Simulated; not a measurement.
# H_i (bond centre, by O) in ZnO (P6_3mc), charge +1

One charge state (+1) of a hydrogen interstitial in ZnO (P6_3mc), run in a cell of 72 host atoms with 1 H put in.

Calculated with an electronic-structure code; plane-wave PAW DFT, r2SCAN; relaxation and single points of a defect supercell at fixed charge in a uniform background.

## Step 1: Starting point

The cell holds 73 atoms: 36 Zn, 36 O and 1 H. Cell: a = 9.705 Å, b = 9.705 Å, c = 10.424 Å, α = 90.0°, β = 90.0°, γ = 120.0°. It derives from ZnO (space group P6_3mc). Nearest the centre at fractional (0.500, 0.333, 0.470): H73 at 0.00 Å, Zn30 at 0.99 Å, O35 at 0.99 Å, O32 at 2.47 Å, Zn33 at 2.47 Å, O27 at 2.49 Å, O3 at 2.49 Å, Zn62 at 2.49 Å. The cell carries charge +1.

Known beforehand: the electronic dielectric constant, (5.30, 5.30, 5.34), and the static one, (10.07, 10.07, 10.93), from a response run on this crystal (DFPT, PBEsol) at that run's own cell.

The cell's shortest repeat is 9.7 Å.

## Step 2: Geometry, r2SCAN

Random displacements of about 0.05 Å break the site symmetry at the start, so that the relaxation can reach a distorted minimum if there is one. Forces are taken at one point at (¼, ¼, ¼). The cell holds 1 electron fewer than the neutral one, with a uniform background that keeps it neutral on the whole.

qp1.relax/input.yaml

```yaml
crystal:
  lattice:
    - [9.70468648, 0.0, 0.0]
    - [-4.85234324, 8.40450503, 0.0]
    - [0.0, 0.0, 10.424417]
  atoms:
    - { symbol: Zn, position: [0.22222222, 0.11111111, 0.25020876] }
    - { symbol: Zn, position: [0.11111111, 0.22222222, 0.00020876] }
    - { symbol: O, position: [0.22222222, 0.11111111, 0.43994624] }
    - { symbol: O, position: [0.11111111, 0.22222222, 0.18994624] }
    - { symbol: Zn, position: [0.22222222, 0.11111111, 0.75020876] }
    - { symbol: Zn, position: [0.11111111, 0.22222222, 0.50020876] }
    - { symbol: O, position: [0.22222222, 0.11111111, 0.93994624] }
    - { symbol: O, position: [0.11111111, 0.22222222, 0.68994624] }
    - { symbol: Zn, position: [0.22222222, 0.44444444, 0.25020876] }
    - { symbol: Zn, position: [0.11111111, 0.55555556, 0.00020876] }
    - { symbol: O, position: [0.22222222, 0.44444444, 0.43994624] }
    - { symbol: O, position: [0.11111111, 0.55555556, 0.18994624] }
    - { symbol: Zn, position: [0.22222222, 0.44444444, 0.75020876] }
    - { symbol: Zn, position: [0.11111111, 0.55555556, 0.50020876] }
    - { symbol: O, position: [0.22222222, 0.44444444, 0.93994624] }
    - { symbol: O, position: [0.11111111, 0.55555556, 0.68994624] }
    - { symbol: Zn, position: [0.22222222, 0.77777778, 0.25020876] }
    - { symbol: Zn, position: [0.11111111, 0.88888889, 0.00020876] }
    - { symbol: O, position: [0.22222222, 0.77777778, 0.43994624] }
    - { symbol: O, position: [0.11111111, 0.88888889, 0.18994624] }
    - { symbol: Zn, position: [0.22222222, 0.77777778, 0.75020876] }
    - { symbol: Zn, position: [0.11111111, 0.88888889, 0.50020876] }
    - { symbol: O, position: [0.22222222, 0.77777778, 0.93994624] }
    - { symbol: O, position: [0.11111111, 0.88888889, 0.68994624] }
    - { symbol: Zn, position: [0.55555556, 0.11111111, 0.25020876] }
    - { symbol: Zn, position: [0.44444444, 0.22222222, 0.00020876] }
    - { symbol: O, position: [0.55555556, 0.11111111, 0.43994624] }
    - { symbol: O, position: [0.44444444, 0.22222222, 0.18994624] }
    - { symbol: Zn, position: [0.55555556, 0.11111111, 0.75020876] }
    - { symbol: Zn, position: [0.44444444, 0.22222222, 0.50020876] }
    - { symbol: O, position: [0.55555556, 0.11111111, 0.93994624] }
    - { symbol: O, position: [0.44444444, 0.22222222, 0.68994624] }
    - { symbol: Zn, position: [0.55555556, 0.44444444, 0.25020876] }
    - { symbol: Zn, position: [0.44444444, 0.55555556, 0.00020876] }
    - { symbol: O, position: [0.55555556, 0.44444444, 0.43994624] }
    - { symbol: O, position: [0.44444444, 0.55555556, 0.18994624] }
    - { symbol: Zn, position: [0.55555556, 0.44444444, 0.75020876] }
    - { symbol: Zn, position: [0.44444444, 0.55555556, 0.50020876] }
    - { symbol: O, position: [0.55555556, 0.44444444, 0.93994624] }
    - { symbol: O, position: [0.44444444, 0.55555556, 0.68994624] }
    - { symbol: Zn, position: [0.55555556, 0.77777778, 0.25020876] }
    - { symbol: Zn, position: [0.44444444, 0.88888889, 0.00020876] }
    - { symbol: O, position: [0.55555556, 0.77777778, 0.43994624] }
    - { symbol: O, position: [0.44444444, 0.88888889, 0.18994624] }
    - { symbol: Zn, position: [0.55555556, 0.77777778, 0.75020876] }
    - { symbol: Zn, position: [0.44444444, 0.88888889, 0.50020876] }
    - { symbol: O, position: [0.55555556, 0.77777778, 0.93994624] }
    - { symbol: O, position: [0.44444444, 0.88888889, 0.68994624] }
    - { symbol: Zn, position: [0.88888889, 0.11111111, 0.25020876] }
    - { symbol: Zn, position: [0.77777778, 0.22222222, 0.00020876] }
    - { symbol: O, position: [0.88888889, 0.11111111, 0.43994624] }
    - { symbol: O, position: [0.77777778, 0.22222222, 0.18994624] }
    - { symbol: Zn, position: [0.88888889, 0.11111111, 0.75020876] }
    - { symbol: Zn, position: [0.77777778, 0.22222222, 0.50020876] }
    - { symbol: O, position: [0.88888889, 0.11111111, 0.93994624] }
    - { symbol: O, position: [0.77777778, 0.22222222, 0.68994624] }
    - { symbol: Zn, position: [0.88888889, 0.44444444, 0.25020876] }
    - { symbol: Zn, position: [0.77777778, 0.55555556, 0.00020876] }
    - { symbol: O, position: [0.88888889, 0.44444444, 0.43994624] }
    - { symbol: O, position: [0.77777778, 0.55555556, 0.18994624] }
    - { symbol: Zn, position: [0.88888889, 0.44444444, 0.75020876] }
    - { symbol: Zn, position: [0.77777778, 0.55555556, 0.50020876] }
    - { symbol: O, position: [0.88888889, 0.44444444, 0.93994624] }
    - { symbol: O, position: [0.77777778, 0.55555556, 0.68994624] }
    - { symbol: Zn, position: [0.88888889, 0.77777778, 0.25020876] }
    - { symbol: Zn, position: [0.77777778, 0.88888889, 0.00020876] }
    - { symbol: O, position: [0.88888889, 0.77777778, 0.43994624] }
    - { symbol: O, position: [0.77777778, 0.88888889, 0.18994624] }
    - { symbol: Zn, position: [0.88888889, 0.77777778, 0.75020876] }
    - { symbol: Zn, position: [0.77777778, 0.88888889, 0.50020876] }
    - { symbol: O, position: [0.88888889, 0.77777778, 0.93994624] }
    - { symbol: O, position: [0.77777778, 0.88888889, 0.68994624] }
    - { symbol: H, position: [0.5, 0.333333, 0.470078] }
  host:
    repeats: [3, 3, 2]
    atoms:
      - { symbol: Zn, position: [0.66666667, 0.33333333, 0.50041752] }
      - { symbol: Zn, position: [0.33333333, 0.66666667, 0.00041752] }
      - { symbol: O, position: [0.66666667, 0.33333333, 0.87989248] }
      - { symbol: O, position: [0.33333333, 0.66666667, 0.37989248] }
total_charge: 1
basis:
  ecutwfc: 500
  xc_grid: 2
hamiltonian:
  xc: r2scan
  pseudopotentials: { kind: paw, paw: { folder: soft_1 } }
kpoints:
  mp_grid: { grid: [1, 1, 1], shift: [0.25, 0.25, 0.25] }
scf:
  occupations: { method: fixed }
  max_iter: 60
output:
  forces: true
  charged_corrections:
    epsilon: [5.3, 5.3, 5.34]
    static_epsilon: [10.07, 10.07, 10.93]
    defect_position: [0.5, 0.333333, 0.470078]
relax:
  f_tol: 0.02
  max_steps: 80
  random_displacement: { amplitude: 0.05, seed: 8942 }
checkpoint:
  write: "../qp1.relax.run"
  compress: false
  write_wavefunctions: true
  write_every: 100000
```

Started as:

```
dft run input.yaml --threads 8 --pin off --max-ram 15073MiB --backend cpu --events-out ev --progress --plain --runs-dir out
```

Numbers of over 12 decimals in the logs are rounded to 6 here.

The program printed:

```text
[... repeated set-up lines and file paths are left out, and long positions are rounded to six places ...]
Engine: dft, aarch64-unknown-linux-gnu
Pseudopotentials: kind: paw
Pseudopotential: Zn, paw, valence charge 12, recommended cutoff 500 eV (meta_gga), soft_1/Zn.paw
Pseudopotential: O, paw, valence charge 6, recommended cutoff 500 eV (meta_gga), soft_1/O.paw
Pseudopotential: H, paw, valence charge 1, recommended cutoff 500 eV (meta_gga), soft_1/H.paw
Functional definition: r2SCAN
  parameter k0 = 0.174
  parameter k1 = 0.065
  parameter a1 = 4.9479
  exchange = r2scan_x(k0 = k0, k1 = k1, a1 = a1)
  correlation = r2scan_c
Crystal: 73 atoms, lattice volume = 850.248 Å³
Basis set: ecut = 500 eV, 21561 PW (Γ), exchange–correlation on 144×144×160 points (8 copies of the dense FFT grid, shifted against one another)
Bands: 397, of which v1, the nominal top of the filled ones, is band 324 counted from 1 (323 counted from 0)
Symmetry: 1 space group operations
k-points: 1
Non-local potential: Zn, projectors of the file, l = 0: 2, l = 1: 2, l = 2: 3, l = 3: 1
Non-local potential: O, projectors of the file, l = 0: 2, l = 1: 2, l = 2: 1
Non-local potential: H, projectors of the file, l = 0: 2, l = 1: 1
PAW form: soft (Blöchl's): semilocal exchange-correlation on the pseudo side does not see the compensation charge
PAW frozen core: Zn, regenerated for the run's functional (the file was generated under x = pbe(κ = 0.804, μ = 0.219515), c = pbe(β = 0.066725))
PAW frozen core: O, regenerated for the run's functional (the file was generated under x = pbe(κ = 0.804, μ = 0.219515), c = pbe(β = 0.066725))
PAW one-centre angular grid: Zn, 590 points (default); XC on 160 Gauss nodes
PAW one-centre angular grid: O, 302 points (default); XC on 160 Gauss nodes
PAW one-centre angular grid: H, 302 points (default); XC on 160 Gauss nodes
Initial density: superposition of atomic densities (chi_scale 0.1, normalization cell, long waves kept (reshape's long-wave potential 0.07 eV rms))
Initial wavefunctions: pseudopotential atomic-orbital guess
Functional: x = r2scan, c = r2scan; τ floored in thin density (d = 2e-4 eV/Å³)
SCF iter   1: F=—  HF=-140255.281931 eV  |F-HF|=—  |Δ(HF+E_count)|=         —  Δρ=1.32e-1  dr2=7.87e1  dr2_τ=1.75e0  ethr=3.10e-3  ⟨swp⟩=5.0  Hψ=1658  notcnv=0  defer=70
preconditioner: auto → Resta (q_TF=auto, 2.608 Å⁻¹)  ε∞=5.6  [insulator: Δε(μ)=3.253 eV  Ē_g=15.055 eV  n_scr=242 (ndim 8)  ℏωp=32.4 eV  f_vac=0.000  ε∞_Penn≈5.6]
SCF iter   2: F=—  HF=-140234.630760 eV  |F-HF|=—  |Δ(HF+E_count)|=    2.07e1  Δρ=3.23e-2  dr2=7.74e0  dr2_τ=3.44e-1  ethr=3.10e-3  ⟨swp⟩=3.0  Hψ=1011  notcnv=0  defer=71
SCF iter   3: F=—  HF=-140233.533739 eV  |F-HF|=—  |Δ(HF+E_count)|=    1.10e0  Δρ=2.16e-2  dr2=3.32e0  dr2_τ=7.54e-2  ethr=1.19e-3  ⟨swp⟩=2.0  Hψ=756  notcnv=0  defer=71
SCF iter   4: F=—  HF=-140233.536271 eV  |F-HF|=—  |Δ(HF+E_count)|=   2.53e-3  Δρ=8.60e-3  dr2=3.24e-1  dr2_τ=1.06e-2  ethr=5.12e-4  ⟨swp⟩=3.0  Hψ=945  notcnv=0  defer=71
SCF iter   5: F=—  HF=-140233.776441 eV  |F-HF|=—  |Δ(HF+E_count)|=   2.40e-1  Δρ=3.39e-3  dr2=7.22e-2  dr2_τ=2.47e-3  ethr=4.99e-5  ⟨swp⟩=3.0  Hψ=1048  notcnv=0  defer=71
SCF iter   6: F=—  HF=-140233.744605 eV  |F-HF|=—  |Δ(HF+E_count)|=   3.18e-2  Δρ=1.49e-3  dr2=1.07e-2  dr2_τ=2.25e-4  ethr=1.11e-5  ⟨swp⟩=3.0  Hψ=944  notcnv=0  defer=71
SCF iter   7: F=—  HF=-140233.748281 eV  |F-HF|=—  |Δ(HF+E_count)|=   3.68e-3  Δρ=5.10e-4  dr2=1.62e-3  dr2_τ=1.63e-4  ethr=1.65e-6  ⟨swp⟩=2.0  Hψ=758  notcnv=0  defer=71
SCF iter   8: F=—  HF=-140233.749016 eV  |F-HF|=—  |Δ(HF+E_count)|=   7.35e-4  Δρ=2.18e-4  dr2=2.13e-4  dr2_τ=1.91e-5  ethr=2.49e-7  ⟨swp⟩=3.0  Hψ=697  notcnv=0  defer=71
SCF iter   9: F=—  HF=-140233.748990 eV  |F-HF|=—  |Δ(HF+E_count)|=   2.54e-5  Δρ=5.53e-5  dr2=2.41e-5  dr2_τ=9.05e-7  ethr=3.29e-8  ⟨swp⟩=3.0  Hψ=653  notcnv=0  defer=71
SCF iter  10: F=—  HF=-140233.748998 eV  |F-HF|=—  |Δ(HF+E_count)|=   7.27e-6  Δρ=4.27e-5  dr2=1.01e-5  dr2_τ=8.86e-7  ethr=1.54e-9  ⟨swp⟩=5.0  Hψ=1487  notcnv=0
SCF iter  11: F=-140233.748993 eV  HF=-140233.748995 eV  |F-HF|=1.72e-6  |Δ(HF+E_count)|=   2.61e-6  Δρ=1.91e-5  dr2=1.78e-6  dr2_τ=1.15e-7  ethr=1.54e-9  ⟨swp⟩=5.0  Hψ=1373  notcnv=0
SCF 1 converged in 11 iterations: F = -140233.748993 eV  dr2 = 1.78e-6
  greatest PAW one-centre occupation: 0.989 electrons in one spin orbital (limit 2), on the Zn atom at site 29 (counted from 0), in its partial waves of l = 2
relax step   1: F+E_penalty+E_count = -140233.74899338 eV  Δ(F+E_penalty+E_count) = +0.000e0 eV  max|allowed force component| = 2.765e1 eV/Å  Δτ_max = 0.0000 Å  (11 SCF iters, dr2 threshold 1.00e-5 eV, accepted)
[... the SCF cycles and remarks between the steps are left out from here to the last step ...]
relax step   2: F+E_penalty+E_count = -140238.11595917 eV  Δ(F+E_penalty+E_count) = -4.367e0 eV  max|allowed force component| = 1.297e1 eV/Å  Δτ_max = 0.1207 Å  (7 SCF iters, dr2 threshold 1.00e-4 eV, accepted)
relax step   3: F+E_penalty+E_count = -140240.07434518 eV  Δ(F+E_penalty+E_count) = -1.958e0 eV  max|allowed force component| = 7.665e0 eV/Å  Δτ_max = 0.2000 Å  (7 SCF iters, dr2 threshold 1.00e-4 eV, accepted)
relax step   4: F+E_penalty+E_count = -140241.37516756 eV  Δ(F+E_penalty+E_count) = -1.301e0 eV  max|allowed force component| = 1.902e0 eV/Å  Δτ_max = 0.2000 Å  (6 SCF iters, dr2 threshold 1.00e-4 eV, accepted)
relax step   5: F+E_penalty+E_count = -140241.61347870 eV  Δ(F+E_penalty+E_count) = -2.383e-1 eV  max|allowed force component| = 7.333e-1 eV/Å  Δτ_max = 0.2000 Å  (6 SCF iters, dr2 threshold 1.00e-4 eV, accepted)
relax step   6: F+E_penalty+E_count = -140241.65766804 eV  Δ(F+E_penalty+E_count) = -4.419e-2 eV  max|allowed force component| = 3.147e-1 eV/Å  Δτ_max = 0.1473 Å  (6 SCF iters, dr2 threshold 3.36e-5 eV, accepted)
relax step   7: F+E_penalty+E_count = -140241.68184176 eV  Δ(F+E_penalty+E_count) = -2.417e-2 eV  max|allowed force component| = 2.784e-1 eV/Å  Δτ_max = 0.1306 Å  (7 SCF iters, dr2 threshold 1.47e-5 eV, accepted)
relax step   8: F+E_penalty+E_count = -140241.68442255 eV  Δ(F+E_penalty+E_count) = -2.581e-3 eV  max|allowed force component| = 5.126e-1 eV/Å  Δτ_max = 0.0961 Å  (6 SCF iters, dr2 threshold 1.43e-5 eV, accepted)
relax step   9: F+E_penalty+E_count = -140241.69305035 eV  Δ(F+E_penalty+E_count) = -8.628e-3 eV  max|allowed force component| = 8.837e-2 eV/Å  Δτ_max = 0.0851 Å  (4 SCF iters, dr2 threshold 1.00e-4 eV, accepted)
relax step  10: F+E_penalty+E_count = -140241.69517404 eV  Δ(F+E_penalty+E_count) = -2.124e-3 eV  max|allowed force component| = 1.265e-1 eV/Å  Δτ_max = 0.0232 Å  (7 SCF iters, dr2 threshold 4.88e-7 eV, accepted)
relax step  11: F+E_penalty+E_count = -140241.69616098 eV  Δ(F+E_penalty+E_count) = -9.869e-4 eV  max|allowed force component| = 6.316e-2 eV/Å  Δτ_max = 0.0848 Å  (7 SCF iters, dr2 threshold 1.00e-6 eV, accepted)
relax step  12: F+E_penalty+E_count = -140241.69641088 eV  Δ(F+E_penalty+E_count) = -2.499e-4 eV  max|allowed force component| = 1.702e-2 eV/Å  Δτ_max = 0.0187 Å  (6 SCF iters, dr2 threshold 9.95e-7 eV, accepted)
iter 1 solved again at ethr=6.57e-11 eV; its pass at ethr=3.10e-3 eV (dr2=4.26e-7 eV) is discarded
SCF iter   1: F=—  HF=-140241.696411 eV  |F-HF|=—  |Δ(HF+E_count)|=         —  Δρ=7.30e-6  dr2=4.26e-7  dr2_τ=1.36e-8  ethr=6.57e-11  ⟨swp⟩=1.0  Hψ=999  notcnv=0  defer=67
SCF iter   2: F=—  HF=-140241.696411 eV  |F-HF|=—  |Δ(HF+E_count)|=   7.32e-8  Δρ=3.30e-6  dr2=1.46e-7  dr2_τ=3.86e-9  ethr=6.57e-11  ⟨swp⟩=2.0  Hψ=654  notcnv=0  defer=67
SCF iter   3: F=-140241.696411 eV  HF=-140241.696411 eV  |F-HF|=1.05e-8  |Δ(HF+E_count)|=   1.86e-9  Δρ=2.16e-6  dr2=7.53e-8  dr2_τ=1.13e-9  ethr=1.54e-11  ⟨swp⟩=4.0  Hψ=1258  notcnv=0
SCF 13 converged in 3 iterations: F = -140241.696411 eV  dr2 = 7.53e-8
relax step  13: F+E_penalty+E_count = -140241.69641113 eV  Δ(F+E_penalty+E_count) = -2.485e-7 eV  max|allowed force component| = 1.695e-2 eV/Å  Δτ_max = 0.0000 Å  (3 SCF iters, accepted)
NSCF: frozen V_eff on 1 k-points
the band table was solved once a step of the walk had ended and its energy, with any forces and stress, was formed, with the checks that follow a solve (1498 applications of the Hamiltonian). They found nothing against the state; [...]
iter 1 solved again at ethr=1.16e-11 eV; its pass at ethr=3.10e-3 eV (dr2=7.53e-8 eV) is discarded
SCF iter   1: F=—  HF=-140241.696411 eV  |F-HF|=—  |Δ(HF+E_count)|=         —  Δρ=2.16e-6  dr2=7.52e-8  dr2_τ=1.13e-9  ethr=1.16e-11  ⟨swp⟩=1.0  Hψ=1103  notcnv=0
SCF iter   2: F=-140241.696411 eV  HF=-140241.696411 eV  |F-HF|=5.56e-9  |Δ(HF+E_count)|=   3.09e-9  Δρ=1.52e-6  dr2=4.03e-8  dr2_τ=5.47e-10  ethr=1.16e-11  ⟨swp⟩=3.0  Hψ=1001  notcnv=0
SCF 14 converged in 2 iterations: F = -140241.696411 eV  dr2 = 4.03e-8
NSCF: frozen V_eff on 1 k-points
the band table was solved once a step of the walk had ended and its energy, with any forces and stress, was formed, with the checks that follow a solve (1117 applications of the Hamiltonian). They found nothing against the state; [...]
SCF converged after 2 iterations
Free energy (F): -140241.696411 eV
Harris-Foulkes:  -140241.696411 eV  (|F-HF|=5.56e-9)
Internal energy: -140241.696411 eV  (E = F + TS)
E sigma→0 (E₀):  -140241.696411 eV
Fermi energy:    6.753989 eV
--- Per-component energies (eV) ---
  E_band       = 852.579739
  E_kinetic    = 11346.855609
  E_local      = -80242.665508  (includes V_loc(G=0)·N_el)
  E_nonlocal   = 31806.322427
  E_hartree    = 30282.806721
  E_xc         = -5046.857476
  E_vxc        = -5488.778478  (∫ρ·V_xc dr)
  E_paw        = -75001.517407  (= ΣΔE_a)
  E_vpaw       = -17458.169192  (= ΣTr[D̂ρ^β])
  E_aug_tail   = 0.011643  (compensation charges beyond the density's cutoff)
  E_vtau       = 323.389929  (kinetic-family band-sum trace: ∫τ·v_τ [+ j·A + Jᵃ·Aᵃ] dr)
  E_ewald      = -53378.928333
  E_core_change = -7.724088  (= ΣΔE_core)
  E_smearing   = -0.000000  (= −TS)
  E_closure    = 0.000000  (closes the sum)
  E_deformation_potential = 14.165285  (in the stress; not in F)
  Σ components = -140241.696411   (vs F -140241.696411, Δ=0.00e0)
--- Forces (eV/Å), atoms counted from 1 ---
  atom   1  Zn    -0.00454319     0.00412823     0.00840185
  atom   2  Zn     0.00053018     0.00194604    -0.00563882
  atom   3  O     -0.00110271    -0.00399179    -0.00532788
  [... 23 atoms left out ...]
  atom  27  O     -0.00023451    -0.00491114    -0.00514907
  [... 2 atoms left out ...]
  atom  30  Zn    -0.00027521     0.00074426     0.00328048
  [... 1 atom left out ...]
  atom  32  O      0.00130236    -0.00258177     0.00292110
  atom  33  Zn    -0.00439197    -0.00864953    -0.00553351
  [... 1 atom left out ...]
  atom  35  O      0.00257591    -0.00730079    -0.00028930
  [... 1 atom left out ...]
  atom  37  Zn    -0.00492793    -0.00470655    -0.01459722
  atom  38  Zn     0.00219079    -0.00354109     0.01693808
  [... 23 atoms left out ...]
  atom  62  Zn    -0.00414603     0.00180088     0.01045913
  [... 10 atoms left out ...]
  atom  73  H      0.00004123     0.00591136    -0.00321003
  max |Σ_I F_I| component: 1.23e-3 eV/Å
--- Charged-cell corrections in eV (Makov–Payne, q = +1.000 e, ε = [10.070, 10.070, 10.930]) ---
  F (periodic)     = -140241.696411  (uncorrected; the corrections below are reported, never added to it)
  E_corr1          = +0.209311  (monopole, q²α_M/2ε̄L, of the cell on which ε is isotropic)
  F Makov-Payne    = -140241.487100  (F + E_corr1; no measured alignment; for a localised charge, not one spread in a band: unchecked)
  no potential alignment in this run, which stands beside a crystal: run the host's input off dft write-host-input, and read the two finished runs by dft place-levels (neither reads a slab, a wire or a sheet, whose cell leaves a vacuum)
--- Band table (eV) ---
  k-point 0: bands = ["-14.0750", "-12.1388", "-12.0139", "-11.9681", [... 389 left out ...] "17.7988", "17.8490", "17.8807", "17.8987"]
--- Relaxed structure (13 steps of the walk, 13 accepted, 0 SCFs on fresh bases) ---
  F+E_penalty+E_count = -140241.69641113 eV   max|allowed force component| = 1.695e-2 eV/Å
  atoms:
    - { symbol: Zn, position: [0.225065, 0.113775, 0.249212] }
    - { symbol: Zn, position: [0.110102, 0.224138, 0.002747] }
    - { symbol: O, position: [0.221308, 0.108894, 0.441270] }
    [... 23 atoms left out ...]
    - { symbol: O, position: [0.554555, 0.108082, 0.441150] }
    [... 2 atoms left out ...]
    - { symbol: Zn, position: [0.406837, 0.145653, 0.530631] }
    [... 1 atom left out ...]
    - { symbol: O, position: [0.442129, 0.217105, 0.701360] }
    - { symbol: Zn, position: [0.562094, 0.456584, 0.226422] }
    [... 1 atom left out ...]
    - { symbol: O, position: [0.564738, 0.465890, 0.426579] }
    [... 1 atom left out ...]
    - { symbol: Zn, position: [0.555727, 0.444441, 0.751480] }
    - { symbol: Zn, position: [0.437996, 0.560589, 0.502702] }
    [... 23 atoms left out ...]
    - { symbol: Zn, position: [0.786086, 0.558152, 0.502260] }
    [... 10 atoms left out ...]
    - { symbol: H, position: [0.501879, 0.351211, 0.429732] }
```

Wall time 4.4 min (8 threads of Arm Neoverse V1, shared host); peak memory 3 GiB.

Step by step:

| step | energy less that of the first step (eV) | largest force component (eV/Å) |
| --- | --- | --- |
| 1 | 0.0000 | 27.6546 |
| 2 | -4.3670 | 12.9743 |
| 3 | -6.3254 | 7.6650 |
| 4 | -7.6262 | 1.9023 |
| 5 | -7.8645 | 0.7333 |
| 6 | -7.9087 | 0.3147 |
| 7 | -7.9328 | 0.2784 |
| 8 | -7.9354 | 0.5126 |
| 9 | -7.9441 | 0.0884 |
| 10 | -7.9462 | 0.1265 |
| 11 | -7.9472 | 0.0632 |
| 12 | -7.9474 | 0.0170 |
| 13 | -7.9474 | 0.0169 |

The atoms that moved most (Å, from the sites as typed, ahead of the random displacement, the mean shift of all atoms taken out):

| atom | dx | dy | dz | length |
| --- | --- | --- | --- | --- |
| Zn30 | 0.007 | -0.645 | 0.319 | 0.720 |
| H73 | -0.068 | 0.149 | -0.418 | 0.449 |
| Zn33 | 0.005 | 0.101 | -0.246 | 0.266 |
| O35 | -0.014 | 0.179 | -0.137 | 0.226 |
| O32 | 0.003 | -0.044 | 0.121 | 0.129 |
| Zn29 | 0.070 | -0.024 | 0.093 | 0.119 |
| Zn5 | -0.060 | -0.025 | 0.094 | 0.114 |
| Zn38 | -0.086 | 0.041 | 0.028 | 0.100 |

The largest force component ends at 0.0169 eV/Å, within the tolerance of 0.02 eV/Å. The energy fell by 7.95 eV, counted from the randomly displaced start.

Neighbours of H73 at the end:

| atom | distance (Å) |
| --- | --- |
| O35 | 0.966 |
| Zn30 | 2.024 |
| Zn33 | 2.298 |
| Zn38 | 2.520 |
| O3 | 2.560 |
| Zn62 | 2.583 |
| O27 | 2.655 |
| O28 | 2.681 |

(Continued in part 2 of 2.)

[Logs are printed without paths, hosts, clocks, repeated set-up lines and the standing remarks that a program may print on its own settings, such as how far it seeks lower states.]

[Hosts, paths, dates, database ids (printed as entryN), source tags and the programs' standing remarks are cut or masked in the printed files.]

[A defect's name tells the site on which it was built; relaxed atoms can leave that site.]

[For some hosts the program warned that the k-mesh of the response run may be too coarse for force constants and the static dielectric constant; such warnings are not shown here.]
